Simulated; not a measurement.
System: EuZn2P2, space group P-3m1.

The structure is trigonal, space group P-3m1 (No. 164). The conventional cell has a = 4.064 Å, b = 4.064 Å, c = 6.911 Å, α = 90.00°, β = 90.00°, γ = 120.00°. Nearest to Eu lie 6 P at 3.00 Å. Nearest to Zn lie 4 P at 2.44 to 2.51 Å. Nearest to P lie 4 Zn at 2.44 to 2.51 Å and 3 Eu at 3.00 Å. Farther neighbours are not listed.

```xyz
5
Lattice="4.0642 0.0000 0.0000 -2.0321 3.5197 0.0000 0.0000 0.0000 6.9107" Properties=species:S:1:pos:R:3 pbc="T T T"
Eu    0.0000    0.0000    0.0000
Zn    2.0321    1.1732    2.5289
Zn    0.0000    2.3465    4.3818
P     2.0321    1.1732    5.0432
P     0.0000    2.3465    1.8675
```

Computed with an electronic-structure code: LDA with U = 6 eV on Eu f; plane-wave spin-polarised DFT, collinear, default PAW files, self-consistent single point. Settings: cutoff 420 eV, 12×12×8 k-mesh, Fermi-Dirac occupations, smearing width 0.1 eV, initial order ferro +, supercell matrix ([1, 0, 0], [0, 1, 0], [0, 0, 1]), starting moments 7 0 0 0 0 μB. The run is spin-polarised. Functional: LDA with U = 6 eV on Eu f. The cell is a computed entry of a database, at its computed volume; whether it is the phase that this substance takes at low temperature was not checked, so the results belong to this structure alone. The 4f shell is half filled, so it carries no orbital moment to first order.

Question: Give the site moment at this level of theory.

By Hund's rule a half-filled 4f shell holds seven parallel spins, so Eu carries about 7 μB. The site moments add up to 6.79 μB, near the cell's 7.00 μB; the rest lies between the atoms. Symmetry leaves 3 kinds of site among the 5 atoms, and equivalent atoms carry values of equal size. Of the site moment by atom, the largest in size is 6.85 μB, on Eu1.

Site moment by atom:

| atom | site moment (μB) |
| --- | --- |
| Eu1 | 6.85 |
| Zn2 | 0.00 |
| Zn3 | 0.00 |
| P4 | -0.02 |
| P5 | -0.02 |

Cost of the run (SCF, LDA+U, spin-polarised, EuZn2P2, 5 atoms, k-mesh 12×12×8, cutoff 420 eV): 33 s of wall time on 4 threads of Arm Neoverse V2, shared host.

[Logs and program files are shortened in this print: banners, set-up blocks, solver, clock and traceback lines can be left out without a mark of their own.]

[Logs are printed without paths, hosts, clocks, repeated set-up lines and the standing remarks that a program may print on its own settings, such as how far it seeks lower states.]

[Hosts, paths, dates, database ids (printed as entryN), source tags and the programs' standing remarks are cut or masked in the printed files.]

[Where a cell is said to come from a database of computed structures, the database is the Materials Project.]
